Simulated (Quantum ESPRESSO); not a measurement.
## PbS (Galena): electronic free energy of the static lattice less the lowest against volume, fitted and tested on a withheld row

The database entry behind the starting cell differs from later determinations by our own check (about 0.1 % short), so it need not match the best structure at ambient conditions.

System: PbS (Galena), 1 Pb and 1 S in the cell, space group Fm-3m. From the study “PbS (Galena): phonon frequency against volume, with a fit”.

Method: DFT LDA, scalar-relativistic, plane waves, PseudoDojo norm-conserving pseudopotentials (Quantum ESPRESSO 7.5). Settings shared by all rows: cutoff 62 Ry, 12×12×12 k-mesh, Gaussian occupations, smearing width 0.002 Ry, SCF threshold 1.00e-12 Ry.

Each row is one run; the cell is scaled evenly and the fractional positions agree within 0.0002.

Results; the value marked ? is withheld (times on 4 MPI ranks of Arm Neoverse V2, shared host):

| volume (Å³/atom) | electronic free energy of the static lattice less the lowest (meV/atom) | time |
| --- | --- | --- |
| 23.478 | 20.04 | 12 s |
| 24.228 | ? | 12 s |
| 24.977 | 0.00 | 11 s |
| 25.726 | 4.30 | 11 s |
| 26.476 | 16.42 | 11 s |

Choose a law, fit it, and give the withheld electronic free energy of the static lattice less the lowest (volume = 24.228 Å³/atom).

**Law.** Energy against volume follows the Birch–Murnaghan form, which is a polynomial in the Eulerian strain: second order (which fixes B′ at 4), a parabola in t = (V/24.977)^(−2/3) − 1. In symbols, E = c0 + c1 t + c2 t², with electronic free energy of the static lattice less the lowest in meV/atom.

**Fit.** Least squares on 4 rows gives c0 = -0.0014445, c1 = -0.2256 and c2 = 11300.

| volume (Å³/atom) | t | computed | fit | computed − fit |
| --- | --- | --- | --- | --- |
| 23.478 | 0.042124 | 20.04 | 20.040 | 0.000 |
| 24.977 | 0 | 0.00 | -0.001 | 0.001 |
| 25.726 | -0.019505 | 4.30 | 4.302 | -0.002 |
| 26.476 | -0.03811 | 16.42 | 16.419 | 0.001 |

The slope vanishes at t = 9.98e-6, so the minimum lies at V = 24.977 × (1 + t)^(−3/2) = 24.98 Å³/atom. There B = V d²E/dV² = (4/9)(1 + t)² (d²E/dt²) / V = 64.4 GPa.

**Prediction.** At volume = 24.228 Å³/atom, t = 0.020505, so the law predicts 4.745 meV/atom. The computed value is 4.75 meV/atom, within one unit of its last digit of the prediction. The row lies between fitted rows, so this is an interpolation.

[Hosts, paths, dates, database ids (printed as entryN), source tags and the programs' standing remarks are cut or masked in the printed files.]
